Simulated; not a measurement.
# The (100) face of NaBi (slab Na3Bi2): surface electronic structure, part 2 of 3

Wanted: the bands by layer, the work function or ionisation potential, and valence spectra of the (100) face of NaBi (slab Na3Bi2).

DFT, PBEsol, plane-wave PAW, default files, scalar-relativistic (the session's first sound run).

So far, work function, upper face (eV): step 2 (relaxing the atoms) 2.44.

## 3. Bands by layer (continued)

A(k,E), top over k along the path and E. Zero: Fermi level.

Ten even steps from '_' (0.00 eV⁻¹) to '@' (1.12 eV⁻¹), each cell a mean:
```
%%####++++----==--::++##****##%%@@**++==++####++**%%@@@@@@%%
**++==##++++++++--====++====++++****----**##++++++==++++++**
::--==--++##%%##++====----==----==++++++==--========::....::
::..::==--==@@%%####**====++++++++%%**==::::++**++====--::::
%%**::::==**==------::--========++****::----..........--++%%
--++##==::++----::--==--::----------++==::__________..--==--
--====##%%++======--........::::--==**--__________..--------
....--++##%%++----::..::--==----::....--..__..::::==----::..
......--%%####******++==::..__________------**##**++++--....
::--::==--::==******++..______________--%%%%==--====--::::::
__..++++::__....::----==..________..--**%%**==--::..________
..::--==--..______..::--====----==****--==++==----::........
==----__..::::::....::++++++****++--::--::--------==========
::--..______....::::::..----::::::----..____::--------::::::
--..______________________..----::..__________......::::----
____________________________________________________________
____________________________________________________________
____________________________________________________________
____________________________________________________________
____________________________________________________________
____________________________________________________________
____________________________________________________________
```
Columns: k along the path (Å⁻¹) from 0 to 3.14; rows upwards: E (eV) from -7.7 to 3.18.

A(k,E), middle over k along the path and E. Zero: Fermi level.

Ten even steps from '0' (0.002 eV⁻¹) to '9' (0.548 eV⁻¹), each cell a mean:
```
465211122135323552113355566644
543531231136322232002632236445
123244432242221122113354452111
111323654531111114331256643211
431134322211222224412211111234
233112221221112222321000000122
443333333200001122510000001234
113445211101122211120012222421
321275332222100000032389989633
774332455420000000038955676667
126731112331100011489653211111
012673111133334468735621110000
113125654459987753342321111111
231001245543543234410034433221
310000000000124431000001112333
000000000000000000000000000000
000000000000000000000000000000
000000000000000000000000000000
000000000000000000000000000000
000000000000000000000000000000
000000000000000000000000000000
000000000000000000000000000000
```
Columns: k along the path (Å⁻¹) from 0 to 3.14; rows upwards: E (eV) from -7.7 to 3.18.

Peaks of A(k,E) at the labelled points: for each region the eleven nearest the zero at most, each over 6 % of that point's highest, and the highest may be left out; weight and spread sum the levels within three half widths or 0.3 eV, so near peaks share levels. Peaks of the spectral function, the first 40 of 80 rows:

```csv
point,weight on,E (eV),A (1/eV),weight near the peak,rms spread of levels (eV)
X,total,-3.9,1.704,1,0
X,total,-3.08,1.722,1,0
X,total,-1.38,1.686,1,0
X,total,0.1,1.814,1,0
X,total,0.98,3.28,2,0.029
X,total,2.44,2.127,2,0.203
X,total,2.84,2.547,3,0.277
X,top,-3.9,0.565,0.327,0
X,top,-3.08,0.683,0.403,0
X,top,-1.38,0.48,0.28,0
X,top,0.1,0.601,0.325,0
X,top,0.98,1.28,0.785,0.029
X,top,2.44,0.819,0.745,0.203
X,top,3.04,1.047,0.835,0.132
X,middle,-3.9,0.304,0.185,0
X,middle,-3.08,0.12,0.058,0
X,middle,-1.38,0.591,0.363,0
X,middle,0.1,0.334,0.192,0
X,middle,0.98,0.299,0.172,0.027
X,middle,2.42,0.377,0.384,0.203
X,middle,2.8,0.385,0.401,0.22
Γ,total,-3.32,1.659,1,0
Γ,total,-1.6,2.223,2,0.166
Γ,total,-1.32,2.37,3,0.319
Γ,total,-0.88,2.084,2,0.224
Γ,total,0.12,1.84,1,0
Γ,total,1.38,2.813,2,0.103
Γ,total,2.08,2.387,2,0.173
Γ,total,2.38,2.326,2,0.173
Γ,top,-3.32,0.484,0.289,0
Γ,top,-1.58,0.776,0.739,0.164
Γ,top,-1.32,0.931,1.139,0.313
Γ,top,-0.88,0.824,0.815,0.224
Γ,top,0.12,0.704,0.387,0
Γ,top,1.4,1.005,0.72,0.103
Γ,top,2.06,0.787,0.857,0.339
Γ,middle,-3.32,0.557,0.345,0
Γ,middle,-1.62,0.36,0.271,0.15
Γ,middle,-0.88,0.157,0.14,0.222
Γ,middle,0.12,0.267,0.152,0
```

The DOS has structure finer than the step of the table below, so its rows give means over 1 eV, whole bins alone (the curve runs from -26.8 to 3.17 eV). Peaks (eV: height): total -24.8: 41.8, -24.3: 20.6, -22.2: 63.9; Bi 6p -2.5: 2.87, -1.5: 2.70, -0.9: 2.59, -0.2: 1.85; Bi 6s -11.2: 1.44, -10.4: 2.23, -10.0: 2.11, -9.2: 1.35; Na 3s -2.9: 0.408, 0.8: 1.03, 1.6: 1.42, 2.2: 1.36.

* holds the states left over by the projection beside any projected weight of its own. DOS against E, zero at the Fermi level; means over each step; values in states/eV/cell:

```csv
E (eV),total,Bi 6p,Bi 6s,Na 3s,Na 3p*,Bi 5d,Na 2p
-26,0,0,0,0,0,0,0
-25,12.8,0.00958,8.4e-4,0.00406,0,0.00271,12.7
-24,5.25,0.00536,3.6e-4,0.00196,0,0.00175,5.24
-23,0.686,2.3e-4,9.6e-5,8.7e-5,1.2e-4,0.686,0
-22,19.3,0.00432,0.00129,0.00282,0.00443,19.3,0
-21,0,0,0,0,0,0,0
-20,0,0,0,0,0,0,0
-19,0,0,0,0,0,0,0
-18,0,0,0,0,0,0,0
-17,0,0,0,0,0,0,0
-16,0,0,0,0,0,0,0
-15,0,0,0,0,0,0,0
-14,0,0,0,0,0,0,0
-13,0,0,0,0,0,0,0
-12,0.0555,9.0e-4,0.0428,0.0117,9.0e-5,0,0
-11,1.55,0.0626,1.32,0.168,0.00345,6.5e-4,0
-10,1.84,0.0930,1.68,0.0658,0.00437,7.4e-4,0
-9,0.554,0.0184,0.531,0.00365,0.00128,8.9e-5,0
-8,0,0,0,0,0,0,0
-7,0,0,0,0,0,0,0
-6,0,0,0,0,0,0,0
-5,0,0,0,0,0,0,0
-4,0.422,0.333,0.00408,0.0834,0.00196,9.2e-5,0
-3,2.37,1.99,0.0404,0.322,0.0193,8.8e-4,0
-2,2.65,2.25,0.0681,0.292,0.0424,0.00125,0
-1,2.50,2.07,0.0842,0.264,0.0861,9.6e-4,0
0,1.85,1.42,0.0718,0.241,0.112,8.0e-4,0
1,2.22,1.07,0.0570,0.867,0.232,0.00109,0
2,3.00,0.824,0.0434,1.21,0.913,0.00109,0
```

Simulated valence spectra by photon energy, shown to 13 eV, since a deeper line would dwarf them at some energies; the 100 % can be that line's tail at the edge; this run's widths, added to any smearing of the DOS itself: Gaussian 0.35 eV, Lorentzian 0.05 eV. Intensity against binding energy, zero at the Fermi level; values in % of the maximum within 13 eV:

```csv
binding energy (eV),21.2 eV,100 eV,600 eV,1486.7 eV,8047.8 eV
-1.0,0.488,1.04,0.532,0.552,0.418
-0.5,1.22,1.79,1.13,1.20,0.980
0.0,33.3,33.7,27.2,29.6,25.7
0.5,65.2,66.1,53.3,57.6,49.9
1.0,84.7,85.9,70.1,75.5,65.4
1.5,94.1,93.9,76.9,83.1,72.0
2.0,78.1,78.5,63.6,68.6,59.0
2.5,98.7,98.8,80.7,87.0,75.0
3.0,77.8,79.0,63.5,67.9,58.0
3.5,41.1,42.7,34.2,36.3,30.8
4.0,9.78,11.0,8.34,8.73,7.26
4.5,0.735,1.67,0.849,0.871,0.648
5.0,0.368,1.35,0.566,0.569,0.386
5.5,0.249,1.29,0.491,0.487,0.311
6.0,0.188,1.29,0.469,0.461,0.284
6.5,0.155,1.33,0.479,0.467,0.286
7.0,0.140,1.40,0.516,0.502,0.314
7.5,0.141,1.50,0.594,0.579,0.381
8.0,0.171,1.67,0.764,0.748,0.541
8.5,0.364,2.22,1.54,1.53,1.31
9.0,7.55,18.6,28.4,28.6,28.8
9.5,14.1,32.8,50.4,50.8,51.1
10.0,24.8,57.3,88.4,88.9,89.3
10.5,27.5,65.3,98.5,98.5,98.4
11.0,13.4,40.2,58.2,57.7,57.2
11.5,-,23.2,31.4,30.8,30.1
12.0,-,3.33,1.86,1.81,1.41
12.5,-,3.00,1.09,1.06,0.634
```

Maxima picked by a test of local sharpness, so broad peaks and shoulders can be missing; peaks within 0.45 eV of a curve's cut are left out. Valence peaks, by row:

```csv
photon energy (eV),binding energy (eV),height (% of the maximum within 13 eV),main shell,its share (%)
21.2,10.45,27.97,Bi 6s,84
21.2,2.55,100,Bi 6p,98.13
21.2,1.55,95,Bi 6p,98.03
21.2,1,85.09,Bi 6p,97.67
21.2,0.4,65.72,Bi 6p,98.01
100,24.85,38503,Na 2p,99.94
100,22.25,27971,Bi 5d,99.86
100,11.2,41.9,Bi 6s,78.7
100,10.45,66.11,Bi 6s,84.56
100,2.55,100,Bi 6p,86.02
100,1.55,94.67,Bi 6p,86.23
100,1,86.32,Bi 6p,84.4
600,24.85,4543,Na 2p,99.8
600,22.25,10689,Bi 5d,99.95
600,11.2,60.3,Bi 6s,92.1
600,10.45,100,Bi 6s,94.16
600,9.3,49.09,Bi 6s,96.5
600,2.55,81.68,Bi 6p,88.52
600,1.55,77.6,Bi 6p,88.44
600,1,70.46,Bi 6p,86.91
1487,24.8,934,Na 2p,98.79
1487,22.25,13330,Bi 5d,99.99
1487,11.2,59.49,Bi 6s,93.94
1487,10.45,100,Bi 6s,94.75
1487,9.3,49.44,Bi 6s,96.43
1487,2.55,88.08,Bi 6p,92.24
1487,1.55,83.92,Bi 6p,91.88
1487,1,75.9,Bi 6p,90.64
1487,0.4,57.83,Bi 6p,92.21
8048,24.8,38.99,Na 2p,89.15
8048,22.25,4560,Bi 5d,99.99
8048,11.2,58.81,Bi 6s,96.81
8048,10.45,100,Bi 6s,96.53
8048,9.3,49.83,Bi 6s,97.46
8048,2.55,75.91,Bi 6p,94.25
8048,1.55,72.67,Bi 6p,93.44
8048,1,65.75,Bi 6p,92.16
8048,0.35,50.19,Bi 6p,93.55
```

The planar mean, electrostatic potential oscillates, so the rows of the table below give means over windows of 2.14 Å about each position, cut where the curve ends. Its maxima inside the range that stand out by 2 % of the span (Å: eV): 8.7: -2.60, 10.8: -1.01, 12.0: -1.01, 14.1: -2.60. Its minima: 8.3: -4.02, 9.7: -10.8, 11.4: -3.60, 13.1: -10.8, 14.5: -4.02.

From the Fermi level. Planar mean, electrostatic potential against z; means over each step:

```csv
z (Å),"planar mean, electrostatic potential (eV)"
1.07,2.43
3.21,2.43
5.35,2.36
7.49,-0.365
9.63,-6.18
11.77,-2.99
13.91,-5.75
16.05,1.54
18.19,2.41
20.33,2.43
22.47,2.43
```

Window up to 3.2 eV. Shell moments, by row:

```csv
element,shell,occupied states an atom,centre of occupied part (eV),rms width of occupied part (eV),centre up to the window's top (eV),rms width up to the window's top (eV)
Na,3s,0.4329,-3.885,3.942,0.2885,3.437
Na,2p,5.991,-24.68,0.2517,-24.68,0.2517
Na,3p*,0.07356,-1.975,3.562,2.226,1.57
Bi,6s,1.898,-9.761,2.205,-9.319,3.062
Bi,6p,3.853,-2.096,1.949,-1.1,2.353
Bi,5d,9.998,-22.24,0.3206,-22.24,0.4437
```

Recipe: projected DOS times atomic cross section and asymmetry factor (linear light, 54.7° from the polarisation), occupied states only, Fermi edge at 20 K, a Lorentzian width of 0.05 eV growing by 0 eV per eV of binding energy, and a resolution of 0.35 eV. Each atom is damped by exp[−depth/(λ cos θ)], θ = 30° from the normal, λ from the universal curve. Curves are cut 10 eV under the photon energy, above any shell that the free atom's threshold puts out of reach, or at the lower edge of the window: 11.2 eV at 21.2 eV, 26.9 eV at 100 eV, 26.9 eV at 600 eV, 26.9 eV at 1486.7 eV and 26.9 eV at 8047.8 eV. A star in tables and legends marks shells that hold the states left over by the projection (0.4 % of the filled ones), a stand-in for orbitals that the files don't project on. Matrix elements of the solid and inelastic losses aren't modelled, nor non-dipole terms, which matter above 3 keV.

Share of each shell in the spectrum's area (%), by photon energy:

```csv
shell,21.2 eV,100 eV,600 eV,1486.7 eV,8047.8 eV
Na 2p,0.0,64.0,35.6,8.4,0.9
Bi 6s,12.0,0.3,1.9,2.2,6.5
Bi 6p,87.0,0.6,2.3,3.0,7.5
Bi 5d,0.0,35.0,60.0,86.3,85.0
```

Regions along c: top from 12.7 to 18.8 Å, middle from 10.6 to 12.3 Å.

States with weight above 0.08 nearest the zero at X of the zone, within the window kept, -3.9 to 3.2 eV (levels that the program groups as degenerate share a row):

```csv
E (eV),"weight, total","weight, top","weight, middle"
-3.90,1.00,0.33,0.18
-3.08,1.00,0.40,0.06
-1.38,1.00,0.28,0.36
0.10,1.00,0.33,0.19
0.95,1.00,0.40,0.06
1.01,1.00,0.38,0.11
2.41,1.00,0.38,0.19
2.82,1.00,0.36,0.19
3.08,1.00,0.47,0.02
```

States with weight above 0.08 nearest the zero at Γ of the zone, within the window kept, -3.9 to 3.2 eV (levels that the program groups as degenerate share a row):

```csv
E (eV),"weight, total","weight, top","weight, middle"
-3.32,1.00,0.29,0.34
-1.64,1.00,0.33,0.19
-1.30,1.00,0.41,0.08
-0.86,1.00,0.40,0.06
0.12,1.00,0.39,0.15
1.26,1.00,0.34,0.17
1.46,1.00,0.38,0.08
2.06,1.00,0.39,0.05
2.40,1.00,0.08,0.02
```

States with weight above 0.08 nearest the zero at Y of the zone, within the window kept, -3.9 to 3.2 eV (levels that the program groups as degenerate share a row):

```csv
E (eV),"weight, total","weight, top","weight, middle"
-3.88,1.00,0.32,0.21
-2.96,1.00,0.41,0.06
-2.81,1.00,0.28,0.36
-0.37,1.00,0.37,0.12
0.68,1.00,0.40,0.15
1.32,1.00,0.46,0.02
2.35,1.00,0.44,0.07
3.10,1.00,0.40,0.04
3.17,1.00,0.32,0.18
```

States with weight above 0.08 nearest the zero at S of the zone, within the window kept, -3.9 to 3.2 eV (levels that the program groups as degenerate share a row):

```csv
E (eV),"weight, total","weight, top","weight, middle"
-3.53,1.00,0.33,0.18
-2.77,1.00,0.40,0.06
-1.76,1.00,0.32,0.21
-1.07,1.00,0.27,0.37
-0.94,1.00,0.41,0.06
1.60,1.00,0.31,0.22
1.67,1.00,0.35,0.15
2.52,1.00,0.43,0.05
3.22,1.00,0.38,0.19
```

The largest force component on a free atom is 0.060 eV/Å, so the geometry isn't quite at rest for these settings. At the Fermi level the DOS is 1.71 states/eV a cell, and on the broadened curves Bi 6p holds 79 % of the total there.

Run time: 28 s on 2 threads of Arm Neoverse V2, shared host (SCF, states at listed k-points, fields at the nuclei and DOS, PBEsol, Na3Bi2, 5 atoms, k-mesh 12×8×1, cutoff 420 eV).

(Part 2 of 3 ends here.)

[Logs are printed without paths, hosts, clocks, repeated set-up lines and the standing remarks that a program may print on its own settings, such as how far it seeks lower states.]

[Hosts, paths, dates, database ids (printed as entryN), source tags and the programs' standing remarks are cut or masked in the printed files.]

[Maps of the electrostatic potential energy from the program leave out the sawtooth potential of an applied field or a dipole correction, so their vacuum need not be flat; work functions include it.]
